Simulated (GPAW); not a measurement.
LiBr (P6_3mc), treated twice.

Symmetry: P6_3mc, No. 186, hexagonal system. Conventional cell: a = 4.140 Å, b = 4.140 Å, c = 6.693 Å, α = 90.00°, β = 90.00°, γ = 120.00°. Li has 4 Br at 2.52 to 2.54 Å nearest. Nearest to Br lie 4 Li at 2.52 to 2.54 Å. Farther neighbours and most contacts between anions are not listed.

```xyz
4
Lattice="4.1399 0.0000 0.0000 -2.0699 3.5852 0.0000 0.0000 0.0000 6.6933" Properties=species:S:1:pos:R:3 pbc="T T T"
Li    2.0699    1.1951    5.8692
Li    0.0000    2.3902    2.5225
Br    2.0699    1.1951    3.3341
Br    0.0000    2.3902    6.6807
```

The cell and positions are those that the Materials Project relaxed with its own functionals (PBE, PBE+U or r2SCAN), kept fixed. This is not the form that LiBr usually takes at ambient conditions.

The first (GPAW, G0W0 on LDA, PAW, 3×3×2 mesh, 155 bands, screening to 78 eV, Godby-Needs plasmon pole) moved the gap on the mesh from 4.63 eV to 7.07 eV.

What gap does the second give (GPAW, one-shot HSE06 on LDA, PAW, 3×3×2 mesh, static)?

6.03 eV, that is −1.04 eV from the first. A hybrid holds a fixed share of exchange, and no screening is computed.

The 3×3×2 mesh is coarse for this cell, which bears on the long-range parts of exchange and screening.

Wall times in the study that this comes from, which may hold more runs than are used here (GPAW, LiBr, 4 atoms, cutoff 600 eV), all on 4 MPI ranks of Arm Neoverse V2, shared host:

| run | level | k-mesh | bands | screening cutoff | frequencies | wall time |
| --- | --- | --- | --- | --- | --- | --- |
| SCF | LDA | 6×6×4 | – | – | – | 5.8 s |
| states at fixed density | LDA | 3×3×2 | 344 | – | – | 61 s |
| G0W0 | LDA | 3×3×2 | 155 | 78 eV | plasmon pole | 16 s |
| hybrid levels | HSE06 on LDA | 3×3×2 | – | – | – | 2.3 s |

Each time is that of one step. Some steps read the files of earlier runs, which need not all be listed here.

[Paths, hosts, dates, memory and timing lines, banners, echoed tables and standing remarks are left out of the program output.]

[Logs are printed without paths, hosts, clocks, repeated set-up lines and the standing remarks that a program may print on its own settings, such as how far it seeks lower states.]

[Runs of the session that timed out or met a known fault of the program may be left out.]

[Hosts, paths, dates, database ids (printed as entryN), source tags and the programs' standing remarks are cut or masked in the printed files.]
